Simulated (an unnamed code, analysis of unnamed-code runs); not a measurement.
## An added hole started on Fe in NbFeO4 (C2/m)

Question: does an added hole stay on the Fe atom where it is started in NbFeO4 (C2/m), and if so, how high is the barrier for a hop to another Fe site nearby? Model: a cell of 48 host atoms.

Method: plane-wave PAW DFT, PBEsol+U; relaxation of all atoms of a supercell at fixed charge in a uniform background; PAW set soft_1, in the unnamed code.

## Step 1: The starting structure

The cell holds 48 atoms: 8 Nb, 8 Fe and 32 O. Its edges and angles: a = 7.699 Å, b = 12.353 Å, c = 13.145 Å, α = 35.0°, β = 95.8°, γ = 78.1°. It derives from NbFeO4 (space group C2/m). Nearest the centre at fractional (0.555, 0.752, 0.445): O19 at 0.60 Å, Fe13 at 1.92 Å, Fe16 at 1.92 Å, Fe11 at 2.52 Å, Nb2 at 2.58 Å, O45 at 2.71 Å, O48 at 2.71 Å, O40 at 2.74 Å.

Hubbard terms: Fe d 4.5 eV. They were chosen, not fitted, to curb self-interaction in the shells named, the trial site's among them. The two sites are Fe16 and Fe13. The cell's shortest repeat is 7.7 Å. The host's moments were started antiferromagnetic in the unit cell, high spin; both sites carry the same spin direction.

## Step 2: The cell without the carrier

The neutral cell is relaxed first, from small random displacements, so that bond lengths and moments with the carrier can be set beside those of a relaxed cell without it.

Contents of neutral.relax/input.yaml:

```yaml
crystal:
  lattice:
    - [-2.00096613, 3.83798262, 6.36708311]
    - [10.57158897, 0.0, 6.39020302]
    - [12.57255509, 3.83798262, 0.02311991]
  atoms:
    - { symbol: Nb, position: [0.439288, 0.835665, 0.060712] }
    - { symbol: Nb, position: [0.439288, 0.835665, 0.560712] }
    - { symbol: Nb, position: [0.939288, 0.335665, 0.060712] }
    - { symbol: Nb, position: [0.939288, 0.335665, 0.560712] }
    - { symbol: Nb, position: [0.060712, 0.664335, 0.439288] }
    - { symbol: Nb, position: [0.060712, 0.664335, 0.939288] }
    - { symbol: Nb, position: [0.560712, 0.164335, 0.439288] }
    - { symbol: Nb, position: [0.560712, 0.164335, 0.939288] }
    - { symbol: Fe, position: [0.194607, 0.497886, 0.305393], spin: 5.0 }
    - { symbol: Fe, position: [0.194607, 0.497886, 0.805393], spin: 5.0 }
    - { symbol: Fe, position: [0.694607, 0.997886, 0.305393], spin: 5.0 }
    - { symbol: Fe, position: [0.694607, 0.997886, 0.805393], spin: 5.0 }
    - { symbol: Fe, position: [0.305393, 0.002114, 0.194607], spin: -5.0 }
    - { symbol: Fe, position: [0.305393, 0.002114, 0.694607], spin: -5.0 }
    - { symbol: Fe, position: [0.805393, 0.502114, 0.194607], spin: -5.0 }
    - { symbol: Fe, position: [0.805393, 0.502114, 0.694607], spin: -5.0 }
    - { symbol: O, position: [0.055382, 0.300437, 0.444618] }
    - { symbol: O, position: [0.055382, 0.300437, 0.944618] }
    - { symbol: O, position: [0.555382, 0.800437, 0.444618] }
    - { symbol: O, position: [0.555382, 0.800437, 0.944618] }
    - { symbol: O, position: [0.444618, 0.199563, 0.055382] }
    - { symbol: O, position: [0.444618, 0.199563, 0.555382] }
    - { symbol: O, position: [0.944618, 0.699563, 0.055382] }
    - { symbol: O, position: [0.944618, 0.699563, 0.555382] }
    - { symbol: O, position: [0.283191, 0.417618, 0.216809] }
    - { symbol: O, position: [0.283191, 0.417618, 0.716809] }
    - { symbol: O, position: [0.783191, 0.917618, 0.216809] }
    - { symbol: O, position: [0.783191, 0.917618, 0.716809] }
    - { symbol: O, position: [0.216809, 0.082382, 0.283191] }
    - { symbol: O, position: [0.216809, 0.082382, 0.783191] }
    - { symbol: O, position: [0.716809, 0.582382, 0.283191] }
    - { symbol: O, position: [0.716809, 0.582382, 0.783191] }
    - { symbol: O, position: [0.093695, 0.54015, 0.406305] }
    - { symbol: O, position: [0.093695, 0.54015, 0.906305] }
    - { symbol: O, position: [0.593695, 0.04015, 0.406305] }
    - { symbol: O, position: [0.593695, 0.04015, 0.906305] }
    - { symbol: O, position: [0.406305, 0.95985, 0.093695] }
    - { symbol: O, position: [0.406305, 0.95985, 0.593695] }
    - { symbol: O, position: [0.906305, 0.45985, 0.093695] }
    - { symbol: O, position: [0.906305, 0.45985, 0.593695] }
    - { symbol: O, position: [0.314577, 0.677788, 0.185423] }
    - { symbol: O, position: [0.314577, 0.677788, 0.685423] }
    - { symbol: O, position: [0.814577, 0.177788, 0.185423] }
    - { symbol: O, position: [0.814577, 0.177788, 0.685423] }
    - { symbol: O, position: [0.185423, 0.822212, 0.314577] }
    - { symbol: O, position: [0.185423, 0.822212, 0.814577] }
    - { symbol: O, position: [0.685423, 0.322212, 0.314577] }
    - { symbol: O, position: [0.685423, 0.322212, 0.814577] }
basis:
  ecutwfc: 420
  xc_grid: 2
hamiltonian:
  xc: pbesol
  hubbard:
    sites: [{ species: Fe, l: d, u_eff: 4.5 }]
    projectors: ortho-atomic
  pseudopotentials: { kind: paw, paw: { folder: soft_1 }, xc_functional: pbe }
kpoints:
  mp_grid: { grid: [1, 1, 1] }
magnetization:
  spin_polarized: true
  initial_magnetization: 0
  spin_locking: { lock_magnetization: hard }
scf:
  occupations: { method: fermi_dirac, width: 0.01 }
  max_iter: 120
  lower_state_search: "off"
output:
  forces: true
relax:
  f_tol: 0.02
  max_steps: 70
  random_displacement: { amplitude: 0.04, seed: 8648 }
checkpoint:
  write: "../neutral.relax.run"
  compress: false
  write_wavefunctions: true
  write_every: 100000
```

On the command line:

```
$ dft run input.yaml --threads 8 --pin off --max-ram 18841MiB --backend cpu --events-out ev --progress --plain --runs-dir out
```

Numbers of over 12 decimals in the logs are rounded to 6 here.

The program printed:

```text
[... repeated set-up lines and file paths are left out, and long positions are rounded to six places ...]
Engine: dft, aarch64-unknown-linux-gnu
Pseudopotentials: kind: paw
Pseudopotential: Nb, paw, valence charge 13, recommended cutoff 420 eV (normal), soft_1/Nb.paw
Pseudopotential: Fe, paw, valence charge 16, recommended cutoff 420 eV (normal), soft_1/Fe.paw
Pseudopotential: O, paw, valence charge 6, recommended cutoff 420 eV (normal), soft_1/O.paw
Functional definition: PBEsol
  exchange = pbesol_x
  correlation = pbesol_c
Crystal: 48 atoms, lattice volume = 614.820 Å³
Basis set: ecut = 420 eV, 12007 PW (Γ), exchange–correlation on 108×180×180 points (8 copies of the dense FFT grid, shifted against one another)
Bands: 260, of which v1, the nominal top of the filled ones, is band 212 counted from 1 (211 counted from 0)
Symmetry: 1 space group operations
k-points: 1
Non-local potential: Nb, projectors of the file, l = 0: 3, l = 1: 2, l = 2: 2, l = 3: 1
Non-local potential: Fe, projectors of the file, l = 0: 3, l = 1: 2, l = 2: 3, l = 3: 1
Non-local potential: O, projectors of the file, l = 0: 2, l = 1: 2, l = 2: 1
PAW form: soft (Blöchl's): semilocal exchange-correlation on the pseudo side does not see the compensation charge
PAW frozen core: Nb, regenerated for the run's functional, and the local potential with it (the file was generated under x = pbe(κ = 0.804, μ = 0.219515), c = pbe(β = 0.066725))
PAW frozen core: Fe, regenerated for the run's functional, and the local potential with it (the file was generated under x = pbe(κ = 0.804, μ = 0.219515), c = pbe(β = 0.066725))
[...]
[... 9 atoms left out ...]
  atom  29  O      0.00284387    -0.00190398    -0.00171006
  [... 7 atoms left out ...]
  atom  37  O      0.00731865    -0.00038208     0.00551007
  [... 2 atoms left out ...]
  atom  40  O      0.00502960     0.00030779     0.00444180
  [... 4 atoms left out ...]
  atom  45  O     -0.00327189    -0.00010304     0.00133669
  [... 2 atoms left out ...]
  atom  48  O     -0.00065023     0.00110759     0.00281561
  max |Σ_I F_I| component: 2.96e-5 eV/Å
--- Band table (eV) ---
  k-point 0 ↑: bands = ["-83.4883", "-83.4882", "-83.4874", "-83.4872", [... 252 left out ...] "12.7080", "13.8251", "13.8885", "13.9834"]
  k-point 0 ↓: bands = ["-83.4888", "-83.4883", "-83.4871", "-83.4871", [... 252 left out ...] "12.7079", "13.8250", "13.8886", "13.9833"]
Occupation matrices written to <dir>
--- Relaxed structure (5 steps of the walk, 5 accepted, 0 SCFs on fresh bases) ---
  F+E_penalty+E_count = -89506.69174574 eV   max|allowed force component| = 1.578e-2 eV/Å
  atoms:
    - { symbol: Nb, position: [0.437818, 0.836664, 0.061814] }
    - { symbol: Nb, position: [0.437346, 0.836973, 0.561526] }
[...]
- { symbol: Fe, position: [0.693645, 0.997236, 0.305398] }
    [... 1 atom left out ...]
    - { symbol: Fe, position: [0.305499, 0.004605, 0.193477] }
[...]
- { symbol: Fe, position: [0.805473, 0.504580, 0.693480] }
[...]
- { symbol: O, position: [0.554813, 0.800791, 0.444167] }
[...]
- { symbol: O, position: [0.216461, 0.084140, 0.282524] }
    [... 7 atoms left out ...]
    - { symbol: O, position: [0.406062, 0.961718, 0.093245] }
    [... 2 atoms left out ...]
    - { symbol: O, position: [0.906033, 0.461781, 0.593194] }
    [... 4 atoms left out ...]
    - { symbol: O, position: [0.185378, 0.823135, 0.313741] }
    [... 2 atoms left out ...]
    - { symbol: O, position: [0.685291, 0.323213, 0.813568] }
[key lines of the parts left out:]
SCF converged after 3 iterations
Magnetization: 0.0000 μB (212.0000 up, 212.0000 down)
Free energy (F): -89506.691746 eV
Fermi energy:    8.444790 (↑ 8.444842, ↓ 8.444736) eV
```

Run time: 23 s. Hardware: 8 threads of Arm Neoverse V2, shared host; peak memory 1.4 GiB.

The largest displacement from an ideal site is 0.026 Å.

## Step 3: The hole on the first site

The nearest neighbour or neighbours of the site start displaced and the site's starting moment is changed by the carrier's spin, since a carrier doesn't trap itself in the undistorted lattice.

Contents of A.relax/input.yaml:

```yaml
crystal:
  lattice:
    - [-2.00096613, 3.83798262, 6.36708311]
    - [10.57158897, 0.0, 6.39020302]
    - [12.57255509, 3.83798262, 0.02311991]
  atoms:
    - { symbol: Nb, position: [0.437818, 0.836664, 0.061814] }
    - { symbol: Nb, position: [0.437346, 0.836973, 0.561526] }
    - { symbol: Nb, position: [0.937384, 0.33697, 0.061554] }
    - { symbol: Nb, position: [0.937814, 0.336625, 0.561865] }
    - { symbol: Nb, position: [0.0617, 0.664793, 0.437347] }
    - { symbol: Nb, position: [0.062033, 0.664444, 0.937687] }
    - { symbol: Nb, position: [0.562026, 0.164466, 0.43765] }
    - { symbol: Nb, position: [0.561665, 0.164834, 0.937302] }
    - { symbol: Fe, position: [0.194013, 0.49687, 0.305679], spin: 5.0 }
    - { symbol: Fe, position: [0.193606, 0.497279, 0.805368], spin: 5.0 }
    - { symbol: Fe, position: [0.693645, 0.997236, 0.305398], spin: 5.0 }
    - { symbol: Fe, position: [0.693975, 0.996876, 0.805635], spin: 5.0 }
    - { symbol: Fe, position: [0.305499, 0.004605, 0.193477], spin: -5.0 }
    - { symbol: Fe, position: [0.30578, 0.004115, 0.693857], spin: -5.0 }
    - { symbol: Fe, position: [0.805799, 0.504139, 0.193864], spin: -5.0 }
    - { symbol: Fe, position: [0.805473, 0.50458, 0.69348], spin: -4.0 }
    - { symbol: O, position: [0.05517, 0.300475, 0.444453] }
    - { symbol: O, position: [0.042443, 0.311138, 0.931528] }
    - { symbol: O, position: [0.567459, 0.786111, 0.456534] }
    - { symbol: O, position: [0.55523, 0.800499, 0.944445] }
    - { symbol: O, position: [0.444277, 0.200987, 0.054717] }
    - { symbol: O, position: [0.44459, 0.20068, 0.554978] }
    - { symbol: O, position: [0.944643, 0.700674, 0.055044] }
    - { symbol: O, position: [0.937772, 0.691698, 0.561242] }
    - { symbol: O, position: [0.283049, 0.417334, 0.216579] }
    - { symbol: O, position: [0.282607, 0.417404, 0.716455] }
    - { symbol: O, position: [0.782646, 0.917503, 0.216383] }
    - { symbol: O, position: [0.783016, 0.917367, 0.716624] }
    - { symbol: O, position: [0.216461, 0.08414, 0.282524] }
    - { symbol: O, position: [0.216857, 0.083965, 0.782749] }
    - { symbol: O, position: [0.71685, 0.584005, 0.282749] }
    - { symbol: O, position: [0.720596, 0.580439, 0.778379] }
    - { symbol: O, position: [0.093537, 0.539635, 0.40602] }
    - { symbol: O, position: [0.093205, 0.539772, 0.905874] }
    - { symbol: O, position: [0.593437, 0.039528, 0.40609] }
    - { symbol: O, position: [0.593296, 0.039908, 0.90575] }
    - { symbol: O, position: [0.406062, 0.961718, 0.093245] }
    - { symbol: O, position: [0.405993, 0.961871, 0.593117] }
    - { symbol: O, position: [0.906142, 0.461809, 0.0932] }
    - { symbol: O, position: [0.900936, 0.464025, 0.598291] }
    - { symbol: O, position: [0.314176, 0.678285, 0.185477] }
    - { symbol: O, position: [0.31345, 0.67885, 0.685049] }
    - { symbol: O, position: [0.813708, 0.178626, 0.185311] }
    - { symbol: O, position: [0.81415, 0.178285, 0.685547] }
    - { symbol: O, position: [0.185378, 0.823135, 0.313741] }
    - { symbol: O, position: [0.185901, 0.822597, 0.814144] }
    - { symbol: O, position: [0.685713, 0.322817, 0.313922] }
    - { symbol: O, position: [0.691572, 0.332627, 0.807288] }
total_charge: 1
basis:
  ecutwfc: 420
  xc_grid: 2
hamiltonian:
  xc: pbesol
  hubbard:
    sites: [{ species: Fe, l: d, u_eff: 4.5 }]
    projectors: ortho-atomic
  pseudopotentials: { kind: paw, paw: { folder: soft_1 }, xc_functional: pbe }
kpoints:
  mp_grid: { grid: [1, 1, 1] }
magnetization:
  spin_polarized: true
  initial_magnetization: 1
  spin_locking: { lock_magnetization: hard }
scf:
  occupations: { method: fermi_dirac, width: 0.01 }
  max_iter: 120
  lower_state_search: "off"
output:
  forces: true
relax:
  f_tol: 0.015
  max_steps: 70
  escape_saddle: false
checkpoint:
  write: "../A.relax.run"
  compress: false
  write_wavefunctions: true
  write_every: 100000
```

The program printed:

```text
[...]
Crystal: 48 atoms, lattice volume = 614.820 Å³
Basis set: ecut = 420 eV, 12007 PW (Γ), exchange–correlation on 108×180×180 points (8 copies of the dense FFT grid, shifted against one another)
Bands: 260, of which v1, the nominal top of the filled ones, is band 212 counted from 1 (211 counted from 0)
[... 1 set-up line as in the run before ...]
[...]
k-points: 1
[...]
Starting moments: Σ|m| = 39 μB on 8 of 48 sites
[...]
SCF iter   1: F=—  HF=-89516.552056 eV  |F-HF|=—  |Δ(HF+E_count)|=         —  Δρ=5.05e-2 (↑5.02e-2 ↓5.05e-2)  dr2=5.03e1  dr2_m=4.19e0  M=1.000 μB ∫|m|=36.357 μB  β_m=0.30  ethr=3.10e-3  ⟨swp⟩=6.0  Hψ=1657  notcnv=0  defer=54
[...]
SCF iter  17: F=-89513.543689 eV  HF=-89513.543692 eV  |F-HF|=2.48e-6  |Δ(HF+E_count)|=   1.69e-7  Δρ=1.34e-5 (↑8.16e-6 ↓1.34e-5)  dr2=3.48e-6  dr2_m=3.36e-7  M=1.000 μB ∫|m|=37.310 μB  ethr=1.33e-9  ⟨swp⟩=2.0  Hψ=1572  notcnv=0
SCF 1 converged in 17 iterations: F = -89513.543689 eV  dr2 = 3.48e-6
[...]
relax step   1: F+E_penalty+E_count = -89513.54368939 eV  Δ(F+E_penalty+E_count) = +0.000e0 eV  max|allowed force component| = 2.996e0 eV/Å  Δτ_max = 0.0000 Å  (17 SCF iters, dr2 threshold 5.63e-6 eV, accepted)
[...]
relax step   2: F+E_penalty+E_count = -89513.98616589 eV  Δ(F+E_penalty+E_count) = -4.425e-1 eV  max|allowed force component| = 1.411e0 eV/Å  Δτ_max = 0.0726 Å  (13 SCF iters, dr2 threshold 1.00e-4 eV, accepted)
relax step   3: F+E_penalty+E_count = -89513.52300214 eV  Δ(F+E_penalty+E_count) = +4.632e-1 eV  max|allowed force component| = 1.479e0 eV/Å  Δτ_max = 0.2000 Å  (8 SCF iters, dr2 threshold 1.00e-4 eV, rejected (line search))
relax step   4: F+E_penalty+E_count = -89514.12695892 eV  Δ(F+E_penalty+E_count) = -1.408e-1 eV  max|allowed force component| = 1.230e-1 eV/Å  Δτ_max = 0.0594 Å  (15 SCF iters, accepted)
relax step   5: F+E_penalty+E_count = -89514.13323552 eV  Δ(F+E_penalty+E_count) = -6.277e-3 eV  max|allowed force component| = 7.799e-2 eV/Å  Δτ_max = 0.0113 Å  (9 SCF iters, dr2 threshold 9.46e-7 eV, accepted)
relax step   6: F+E_penalty+E_count = -89514.11922528 eV  Δ(F+E_penalty+E_count) = +1.401e-2 eV  max|allowed force component| = 2.426e-1 eV/Å  Δτ_max = 0.0312 Å  (10 SCF iters, dr2 threshold 3.80e-7 eV, rejected (line search))
relax step   7: F+E_penalty+E_count = -89514.13532135 eV  Δ(F+E_penalty+E_count) = -2.086e-3 eV  max|allowed force component| = 2.128e-2 eV/Å  Δτ_max = 0.0099 Å  (13 SCF iters, accepted)
SCF iter   1: F=—  HF=-89514.134858 eV  |F-HF|=—  |Δ(HF+E_count)|=         —  Δρ=3.49e-4 (↑1.75e-4 ↓3.49e-4)  dr2=1.27e-3  dr2_m=2.15e-4  M=1.000 μB ∫|m|=37.379 μB  β_m=0.30  ethr=5.40e-5  ⟨swp⟩=4.0  Hψ=928  notcnv=0  defer=44
[...]
SCF iter   9: F=-89514.135634 eV  HF=-89514.135634 eV  |F-HF|=3.75e-9  |Δ(HF+E_count)|=   1.73e-8  Δρ=8.43e-7 (↑8.17e-7 ↓8.43e-7)  dr2=1.68e-8  dr2_m=4.71e-10  M=1.000 μB ∫|m|=37.370 μB  ethr=2.36e-11  ⟨swp⟩=3.0  Hψ=1370  notcnv=0
SCF 8 converged in 9 iterations: F = -89514.135634 eV  dr2 = 1.68e-8
relax step   8: F+E_penalty+E_count = -89514.13563386 eV  Δ(F+E_penalty+E_count) = -3.125e-4 eV  max|allowed force component| = 1.432e-2 eV/Å  Δτ_max = 0.0044 Å  (9 SCF iters, accepted)
NSCF: frozen V_eff on 1 k-points
[...]
SCF converged after 9 iterations
Stability checked in part: among states of this total moment the steps that led to this state did not find it unstable. No probe was made; neither looks for a lower state of another moment (fixed_total_moment; see scf.lower_state_search)
Magnetization: 1.0000 μB (212.0000 up, 211.0000 down)
Absolute magnetization: 37.4024 μB (∫|ρ↑−ρ↓|, with the PAW one-centre terms)
[...]
Per-site moments (μB) at R_I (Å): [(0.00271364, 0.740707), (0.000168314, 0.743001), (0.000169057, 0.743000), [... 45 left out ...]
Free energy (F): -89514.135634 eV
[...]
Internal energy: -89514.131579 eV  (E = F + TS)
E sigma→0 (E₀):  -89514.133607 eV
Entropy (-TS):   -0.004055 eV (-0.084 meV/atom)
Fermi energy:    7.464830 (↑ 8.218764, ↓ 7.464192) eV
[...]
--- Forces (eV/Å), atoms counted from 1 ---
  atom   1  Nb     0.00568850    -0.00017911     0.00195160
  atom   2  Nb     0.00542081    -0.00446175     0.00670584
  [... 8 atoms left out ...]
  atom  11  Fe    -0.00080771     0.00929932    -0.00613800
  [... 1 atom left out ...]
  atom  13  Fe     0.00079101    -0.00008046     0.00387637
  [... 2 atoms left out ...]
  atom  16  Fe     0.00130969    -0.00005824    -0.00496447
  [... 2 atoms left out ...]
  atom  19  O     -0.00469014    -0.00144055     0.00321155
  [... 12 atoms left out ...]
  atom  32  O     -0.00693964     0.00011429    -0.00212440
  [... 4 atoms left out ...]
  atom  37  O     -0.00064586    -0.00008640    -0.00481134
  [... 2 atoms left out ...]
  atom  40  O      0.00837547     0.00008474     0.00704368
  [... 4 atoms left out ...]
  atom  45  O      0.00209179     0.00000209     0.00020832
  [... 2 atoms left out ...]
  atom  48  O     -0.00500419    -0.00004321    -0.00422439
  max |Σ_I F_I| component: 3.53e-5 eV/Å
--- Band table (eV) ---
[...]
Occupation matrices written to <dir>
--- Relaxed structure (8 steps of the walk, 6 accepted, 0 SCFs on fresh bases) ---
  F+E_penalty+E_count = -89514.13563386 eV   max|allowed force component| = 1.432e-2 eV/Å
  atoms:
    - { symbol: Nb, position: [0.437105, 0.837292, 0.062211] }
    - { symbol: Nb, position: [0.438408, 0.837838, 0.560912] }
    [... 8 atoms left out ...]
    - { symbol: Fe, position: [0.695586, 0.999876, 0.303418] }
    [... 1 atom left out ...]
    - { symbol: Fe, position: [0.305538, 0.005978, 0.193777] }
    [... 2 atoms left out ...]
    - { symbol: Fe, position: [0.805681, 0.506235, 0.693632] }
    [... 2 atoms left out ...]
    - { symbol: O, position: [0.553660, 0.791350, 0.445906] }
    [... 12 atoms left out ...]
    - { symbol: O, position: [0.719552, 0.583033, 0.779758] }
    [... 4 atoms left out ...]
    - { symbol: O, position: [0.406857, 0.964821, 0.092466] }
    [... 2 atoms left out ...]
    - { symbol: O, position: [0.906653, 0.464407, 0.592651] }
    [... 4 atoms left out ...]
    - { symbol: O, position: [0.185180, 0.825659, 0.314132] }
    [... 2 atoms left out ...]
    - { symbol: O, position: [0.685055, 0.326161, 0.814259] }
```

Wall time 47 s (8 threads); peak memory 1.4 GiB; 5.8 min of CPU time.

Step by step:

```csv
step,energy less that of the first step (eV),largest force component (eV/Å)
1,0.0000,2.9965
2,-0.4425,1.4108
3,0.0207,1.4794
4,-0.5833,0.1230
5,-0.5895,0.0780
6,-0.5755,0.2426
7,-0.5916,0.0213
8,-0.5919,0.0143
```

Relaxation steps 3, 6 were tried and not accepted.

The atoms that moved most (Å):

```
atom      dx      dy      dz  length
 O18  -0.051   0.096  -0.055   0.122
 O19  -0.051  -0.094  -0.055   0.120
 O48   0.032   0.002  -0.083   0.089
 O40  -0.078   0.000   0.039   0.087
 O21   0.039   0.001  -0.058   0.070
 O29  -0.060   0.001   0.014   0.061
 O24   0.042   0.001   0.037   0.056
 O32   0.047   0.001   0.010   0.048
```

The moves above count from the input, in which the site's nearest neighbours were already displaced; the distances below compare with the cell without the carrier.

Distances from Fe16 without and with the hole:

| atom | without (Å) | with (Å) |
| --- | --- | --- |
| O48 | 1.93 | 1.92 |
| O40 | 1.95 | 1.95 |
| O18 | 2.00 | 1.97 |
| O19 | 2.00 | 1.97 |
| O24 | 2.14 | 2.06 |
| O32 | 2.14 | 2.07 |

The largest changes of the moments are 0.16 μB on O19, 0.16 μB on O18 and 0.16 μB on Fe16. The carrier did not stay on the chosen site.

## Step 4: Outcome

```json
{
  "carrier trapped on the chosen site": "no",
  "size of the moment change on that site": "0.16 μB"
}
```

With PBEsol+U (4.5 eV) (Fe d 4.5 eV) the hole does not stay on the chosen Fe atom: it is spread over 9.1 atoms in effect, so no hop between such sites was computed. The magnetic order was assumed and need not be the ground state; parallel spins on neighbours help a carrier to spread. The search for lower electronic states was switched off. The largest change of moment is on O, not on Fe: at this level the hole prefers other orbitals than those of the trial site. Keep in mind: sampling at the zone centre alone can move energies of charged and open-shell states by tenths of an eV or more in cells of this size; the images are only 7.7 Å apart; gap and trapping depend on the U chosen (Fe d 4.5 eV).

[Logs are printed without paths, hosts, clocks, repeated set-up lines and the standing remarks that a program may print on its own settings, such as how far it seeks lower states.]

[Hosts, paths, dates, database ids (printed as entryN), source tags and the programs' standing remarks are cut or masked in the printed files.]
